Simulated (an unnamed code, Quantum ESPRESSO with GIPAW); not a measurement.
# Solid-state NMR of BeF2 by GIPAW, part 2 of 2

Aim: the magnetic shielding tensor of every site in BeF2 and the field gradients at its nuclei.

Quantum ESPRESSO with GIPAW; PBEsol.

So far. Step 2 (The SCF step): It converged in 16 cycles to an estimated accuracy of 2e-12 Ry, on 9 irreducible k-points.

### Step 3. GIPAW: job nmr

Level of this step: DFT, PBEsol, plane-wave PAW (pslibrary 1.0.0 recipes), scalar-relativistic, GIPAW shieldings (Quantum ESPRESSO with GIPAW).

The job finds the current that a weak uniform field induces (applied as a long wave, q_gipaw) and the field that this current makes at each nucleus. On atoms with p or d valence electrons much of the paramagnetic part arises close to the nucleus, where the PAW partial waves rebuild the true states. pawproj makes the reconstruction use the PAW data sets' own projectors.

nmr.in reads:

```
&inputgipaw
  job = 'nmr'
  prefix = 'x'
  tmp_dir = './tmp/'
  restart_mode = 'from_scratch'
  verbosity = 'low'
  q_gipaw = 0.01
  spline_ps = .true.
  conv_threshold = 1.0d-11
  use_nmr_macroscopic_shape = .false.
  pawproj(1) = .true.
  pawproj(2) = .true.
/
```

Launch:

```
mpirun -np 4 gipaw.x -in nmr.in > nmr.out
```

Log:

```text
[banner, memory and clock lines left out]
[a note of our patched build left out]

     Parallelizing q-star over 1 images

     IMPORTANT: XC functional enforced from input :
     Exchange-correlation= PBESOL
                           (   1   4  10   8   0   0   0)
     Any further DFT definition will be discarded
     Please, verify this is what you really want

     Check: negative core charge=   -0.000002
[...]
WARNING: some symmetry operations do not permute x, y and z, so the susceptibility and the shape term are
     wrong: all shieldings move alike (in wurtzite BN nosym gave 13 and 6 ppm more at 3 and 6 points an axis).
     Run pw.x with nosym, and raise the mesh until the susceptibility stays

     alpha_pv=     41.9527 eV

     spline_ps is .false., expect some extrapolation errors

     q-space interpolation up to    66.00 Rydberg

     GIPAW job: nmr
     NMR macroscopic correction: no
[...]
Computing the magnetic susceptibility     isolve=0    ethr=  0.1000E-10
     Starting from scratch
     k-point #    1 of     9      pool #  1
[...]
End of magnetic susceptibility calculation

     f-sum rule (1st term):
           -39.9024         -0.0000          0.0000
            -0.0000        -39.9024          0.0000
             0.0000         -0.0000        -39.9065

     f-sum rule (2nd term):
            -2.2033          0.0000          0.0000
             0.0000         -2.2033          0.0000
             0.0000          0.0000         -2.1992

     f-sum rule (should be   -42.0900):
           -42.1057         -0.0000          0.0000
            -0.0000        -42.1057          0.0000
             0.0000         -0.0000        -42.1057

[... susceptibilities left out ...]
     Contributions to the NMR chemical shifts: -------------------------------

     Macroscopic shape contribution in ppm:                    0.00
             0.0000          0.0000          0.0000
             0.0000          0.0000          0.0000
             0.0000          0.0000          0.0000

     Core contribution in ppm:

     Atom  1  F   pos: (  0.156181  0.746350  0.126670)  core sigma:         305.83
     Atom  2  F   pos: ( -0.224449  0.628108  0.495342)  core sigma:         305.83
     Atom  3  F   pos: (  0.068267  0.357593  0.864014)  core sigma:         305.83
     Atom  4  F   pos: (  0.568267  0.508432  0.979345)  core sigma:         305.83
     Atom  5  F   pos: (  0.656181  0.119675  0.610673)  core sigma:         305.83
     Atom  6  F   pos: (  0.275551  0.237918  0.242002)  core sigma:         305.83
     Atom  7  Be  pos: (  0.267423  0.463190  0.000000)  core sigma:         129.56
     Atom  8  Be  pos: ( -0.232577  0.402835  0.737344)  core sigma:         129.56
     Atom  9  Be  pos: (  0.465154  0.000000  0.368672)  core sigma:         129.56

     Bare contribution in ppm:

     Atom  1  F   pos: (  0.156181  0.746350  0.126670)  bare sigma:         101.50
[...]
Atom  2  F   pos: ( -0.224449  0.628108  0.495342)  bare sigma:         101.50
[...]
Atom  3  F   pos: (  0.068267  0.357593  0.864014)  bare sigma:         101.50
[...]
Atom  4  F   pos: (  0.568267  0.508432  0.979345)  bare sigma:         101.50
[...]
Atom  5  F   pos: (  0.656181  0.119675  0.610673)  bare sigma:         101.50
[...]
Atom  6  F   pos: (  0.275551  0.237918  0.242002)  bare sigma:         101.50
[...]
Atom  7  Be  pos: (  0.267423  0.463190  0.000000)  bare sigma:         -20.43
[...]
Atom  8  Be  pos: ( -0.232577  0.402835  0.737344)  bare sigma:         -20.43
[...]
Atom  9  Be  pos: (  0.465154  0.000000  0.368672)  bare sigma:         -20.43
[...]
Diamagnetic contribution in ppm:

     Atom  1  F   pos: (  0.156181  0.746350  0.126670)  dia sigma:          43.83
[...]
Atom  2  F   pos: ( -0.224449  0.628108  0.495342)  dia sigma:          43.83
[...]
Atom  3  F   pos: (  0.068267  0.357593  0.864014)  dia sigma:          43.83
[...]
Atom  4  F   pos: (  0.568267  0.508432  0.979345)  dia sigma:          43.83
[...]
Atom  5  F   pos: (  0.656181  0.119675  0.610673)  dia sigma:          43.83
[...]
Atom  6  F   pos: (  0.275551  0.237918  0.242002)  dia sigma:          43.83
[...]
Atom  7  Be  pos: (  0.267423  0.463190  0.000000)  dia sigma:           0.85
[...]
Atom  8  Be  pos: ( -0.232577  0.402835  0.737344)  dia sigma:           0.85
[...]
Atom  9  Be  pos: (  0.465154  0.000000  0.368672)  dia sigma:           0.85
[...]
Paramagnetic contribution in ppm:

     Atom  1  F   pos: (  0.156181  0.746350  0.126670)  para sigma:         190.58
[...]
Atom  2  F   pos: ( -0.224449  0.628108  0.495342)  para sigma:         190.58
[...]
Atom  3  F   pos: (  0.068267  0.357593  0.864014)  para sigma:         190.58
[...]
Atom  4  F   pos: (  0.568267  0.508432  0.979345)  para sigma:         190.58
[...]
Atom  5  F   pos: (  0.656181  0.119675  0.610673)  para sigma:         190.58
[...]
Atom  6  F   pos: (  0.275551  0.237918  0.242002)  para sigma:         190.58
[...]
Atom  7  Be  pos: (  0.267423  0.463190  0.000000)  para sigma:          -8.12
[...]
Atom  8  Be  pos: ( -0.232577  0.402835  0.737344)  para sigma:          -8.12
[...]
Atom  9  Be  pos: (  0.465154  0.000000  0.368672)  para sigma:          -8.12
[...]
Paramagnetic US occ-occ contribution in ppm:

     Atom  1  F   pos: (  0.156181  0.746350  0.126670)  para_oo sigma:          -1.78
[...]
Atom  2  F   pos: ( -0.224449  0.628108  0.495342)  para_oo sigma:          -1.78
[...]
Atom  3  F   pos: (  0.068267  0.357593  0.864014)  para_oo sigma:          -1.78
[...]
Atom  4  F   pos: (  0.568267  0.508432  0.979345)  para_oo sigma:          -1.78
[...]
Atom  5  F   pos: (  0.656181  0.119675  0.610673)  para_oo sigma:          -1.78
[...]
Atom  6  F   pos: (  0.275551  0.237918  0.242002)  para_oo sigma:          -1.78
[...]
Atom  7  Be  pos: (  0.267423  0.463190  0.000000)  para_oo sigma:          -0.10
[...]
Atom  8  Be  pos: ( -0.232577  0.402835  0.737344)  para_oo sigma:          -0.10
[...]
Atom  9  Be  pos: (  0.465154  0.000000  0.368672)  para_oo sigma:          -0.10
[...]
Paramagnetic US L_R Q_R contribution in ppm:

     Atom  1  F   pos: (  0.156181  0.746350  0.126670)  para_lq sigma:        -290.05
[...]
Atom  2  F   pos: ( -0.224449  0.628108  0.495342)  para_lq sigma:        -290.05
[...]
Atom  3  F   pos: (  0.068267  0.357593  0.864014)  para_lq sigma:        -290.05
[...]
Atom  4  F   pos: (  0.568267  0.508432  0.979345)  para_lq sigma:        -290.05
[...]
Atom  5  F   pos: (  0.656181  0.119675  0.610673)  para_lq sigma:        -290.05
[...]
Atom  6  F   pos: (  0.275551  0.237918  0.242002)  para_lq sigma:        -290.05
[...]
Atom  7  Be  pos: (  0.267423  0.463190  0.000000)  para_lq sigma:          -3.41
[...]
Atom  8  Be  pos: ( -0.232577  0.402835  0.737344)  para_lq sigma:          -3.41
[...]
Atom  9  Be  pos: (  0.465154  0.000000  0.368672)  para_lq sigma:          -3.41
[...]
Total NMR chemical shifts in ppm: ---------------------------------------
     (adopting the Simpson convention for anisotropy and asymmetry)-----------

     Atom  1  F   pos: (  0.156181  0.746350  0.126670)  Total sigma:         349.92
           343.5987        -12.5199        -13.0007
           -12.2494        356.2673         15.0197
           -12.0941         15.7846        349.8851

     F       1    anisotropy:     41.84    eta:    0.1560
[...]
Atom  2  F   pos: ( -0.224449  0.628108  0.495342)  Total sigma:         349.92
[... its tensor is left out ...]
     Atom  3  F   pos: (  0.068267  0.357593  0.864014)  Total sigma:         349.92
[... its tensor is left out ...]
     Atom  4  F   pos: (  0.568267  0.508432  0.979345)  Total sigma:         349.92
[... its tensor is left out ...]
     Atom  5  F   pos: (  0.656181  0.119675  0.610673)  Total sigma:         349.92
[... its tensor is left out ...]
     Atom  6  F   pos: (  0.275551  0.237918  0.242002)  Total sigma:         349.92
[... its tensor is left out ...]
     Atom  7  Be  pos: (  0.267423  0.463190  0.000000)  Total sigma:          98.35
            98.6369         -0.7432         -0.0924
            -0.7432         97.7787          0.0533
            -0.6980          0.4030         98.6322

     Be      7    anisotropy:      1.51    eta:    0.9893
[...]
Atom  8  Be  pos: ( -0.232577  0.402835  0.737344)  Total sigma:          98.35
[... its tensor is left out ...]
     Atom  9  Be  pos: (  0.465154  0.000000  0.368672)  Total sigma:          98.35
[... its tensor is left out ...]
```

The f-sum rule is met to 0.016 of 42.1 (0.04 %). Converged shieldings require that this miss be small, but a small miss does not prove them. gipaw.x warns that with these symmetry operations the susceptibility and the shape term are unreliable; the other terms are not touched.

From the symmetric part of each tensor, with principal values σ11 ≤ σ22 ≤ σ33: σ_iso is their mean, the span is σ33 − σ11 and the skew 3(σ_iso − σ22)/span. (gipaw.x prints an anisotropy in another convention.)

```
site  atom no.  atoms in cell  σ_iso (ppm)  span (ppm)  skew
   F         1              6        349.9        44.0  0.80
  Be         7              3        98.35        2.00  0.01
```

The macroscopic shape term is switched off. For a spherical sample the valence susceptibility of this run would add about 7 ppm to every site, a rough estimate, since the susceptibility converges slowly and lacks part of the PAW terms, above all in hexagonal and trigonal cells. Differences within the crystal don't depend on it, but shieldings of different compounds can't be compared to better than a few ppm without it.

In this run the largest span is that of F (site symmetry 1), with principal values 333.8, 338.1 and 377.8 ppm.

How the isotropic values are made up (ppm). The core part is that of the free atom's core; bare is the current of the smooth valence states; the last two are what the PAW spheres add to the diamagnetic and the paramagnetic current:

```
site   core   bare  reconstruction, dia  reconstruction, para
   F  305.8  101.5                 43.8                -101.2
  Be  129.6  -20.4                  0.8                 -11.6
```

### Step 4. Quadrupolar couplings

9Be has a quadrupole moment, which couples to the field gradient and broadens the lines. The gradient is a property of the ground-state density and needs no response; it is taken from a second code that counts the whole PAW charge. C_Q = eQV_zz/h, with Q = 0.05288 barn for 9Be.

This step: DFT, PBEsol, plane-wave PAW, default files (PAW set soft_2), scalar-relativistic, field gradients (unnamed code), on the same atoms.

input.yaml reads:

```yaml
crystal:
  lattice:
    - [4.688, 0.0, 0.0]
    - [-2.344, 4.0599270929, 0.0]
    - [0.0, 0.0, 5.185]
  atoms:
    - { symbol: F, position: [0.5870868147, 0.861810722, 0.1145283944] }
    - { symbol: F, position: [0.138189278, 0.7252760927, 0.4478617344] }
    - { symbol: F, position: [0.2747239073, 0.4129131853, 0.7811950644] }
    - { symbol: F, position: [0.861810722, 0.5870868147, 0.8854716056] }
    - { symbol: F, position: [0.7252760927, 0.138189278, 0.5521382656] }
    - { symbol: F, position: [0.4129131853, 0.2747239073, 0.2188049356] }
    - { symbol: Be, position: [0.5348462731, 0.5348462731, 0.0] }
    - { symbol: Be, position: [0.0, 0.4651537269, 0.66666667] }
    - { symbol: Be, position: [0.4651537269, 0.0, 0.33333333] }
kpoints:
  mp_grid: { grid: [4, 4, 4] }
scf:
  occupations: { method: fixed }
hamiltonian:
  xc: pbesol
  pseudopotentials: { kind: paw, frozen_core: stored }
output:
  forces: false
  stress: false
  efg: { quadrupole_moments_barn: { Be: 0.05288 } }
```

Launch:

```
dft run input.yaml --threads 4 --pin off --max-ram 8192MiB --backend cpu --events-out ev --progress --plain --runs-dir out
```

Log:

```text
[... set-up, SCF cycles and energies left out ...]
--- PAW observables at the nuclei: V_zz in 10²¹ V/m², potentials from the cell's mean, atoms counted from 1 ---
  atom   1  F  V_zz =   +10.536579   η = 0.2126   by run symmetry: allowed
  atom   2  F  V_zz =   +10.536579   η = 0.2126   by run symmetry: allowed
  atom   3  F  V_zz =   +10.536579   η = 0.2126   by run symmetry: allowed
  atom   4  F  V_zz =   +10.536579   η = 0.2126   by run symmetry: allowed
  atom   5  F  V_zz =   +10.536579   η = 0.2126   by run symmetry: allowed
  atom   6  F  V_zz =   +10.536579   η = 0.2126   by run symmetry: allowed
  atom   7  Be V_zz =    +0.048520   η = 0.5643   by run symmetry: allowed   C_q = +0.0620 MHz
  atom   8  Be V_zz =    +0.048520   η = 0.5643   by run symmetry: allowed   C_q = +0.0620 MHz
  atom   9  Be V_zz =    +0.048520   η = 0.5643   by run symmetry: allowed   C_q = +0.0620 MHz
[the lines on potentials at the nuclei are left out]
```

It took 1.1 s on 4 threads; peak memory 0.32 GiB.

Among nuclei of half-integer spin the second-order effect is largest for 9Be on Be (spin 3/2, C_Q 0.06 MHz): at 9.4 T it moves the centre of gravity of the MAS line by -0.034 ppm from δ_iso, and by a quarter of that at twice the field, by δ_Q = −(3/40)(C_Q/ν0)²(1 + η²/3)[I(I+1) − 3/4]/[I²(2I−1)²] × 10⁶ ppm with ν0 = 56.2 MHz.

### Step 5. From shieldings to shifts

A shielding is counted from the bare nucleus and a shift from a reference compound, with the opposite sign. A fitted line does better than one reference, as its slope takes up part of the functional's error.

Shifts follow from reference lines fitted to measured solids with this functional and these files. 19F: δ = (90.6 − σ) / 1.258, zero at CFCl3, fitted to 14 measured values, from BaF2, BaLiF3, CdF2, InF3, K3YF6, KF, LiF, MgF2 and NaF and others, with a scatter of 7.1 ppm r.m.s. (CaF2, LaF3 and ScF3 fall off this line, as semilocal functionals put their cations' empty d or f shells too low, and are left out), on σ without the shape term. Kinds of site that fitted badly were split off after the misses were seen, so the scatter is that of the points kept.

Covalently bonded atoms count as neighbours within 1.18 times the sum of their radii. Otherwise a cation's neighbours lie within 1.2 times its shortest bond (1.3 for large cations, each anion's radius taken off where they differ), and an anion's are the cations that count it.

```
site  atom no.  atoms in cell  surroundings     bonds (Å)  δ_iso (ppm)  C_Q (MHz)   η_Q
   F         1              6  bound to Be2  1.54 to 1.55       -206.2          -     -
  Be         7              3          BeF4  1.54 to 1.55            -       0.06  0.56
```

Simulated spectrum, 19F MAS at 60 kHz, 14.1 T (565.1 MHz), lines broadened by 2 ppm; rigid lattice, with dipolar and J couplings left out: a single narrow line at -206.2 ppm.

### Step 6. What came out

```yaml
19f_shift: -206.2 ppm
9be_shielding_without_shape_term: 98.35 ppm
9be_size_of_c_q: 0.06 MHz
```

In words: 19F has one site (bound to Be2), with isotropic shift -206.2 ppm. No sound run at another cutoff or mesh is at hand, so convergence rests on the f-sum rule and on experience with these files. This build of gipaw.x prints that it is not audited and that its numbers are no references by themselves. It also reports spline_ps as false although the input sets it; why was not traced. The field gradients use PAW files made for PBE.

[Banner, clock, file and message-heading lines were taken out of the pw.x and gipaw.x logs.]

[Logs are printed without paths, hosts, clocks, repeated set-up lines and the standing remarks that a program may print on its own settings, such as how far it seeks lower states.]

[Hosts, paths, dates, database ids (printed as entryN), source tags and the programs' standing remarks are cut or masked in the printed files.]

[Where no reference line passes its bar on scatter, no shift is given, so a measured shift of this compound may stand uncompared.]

[This study's Quantum ESPRESSO runs used a patched development version (8.0dev).]
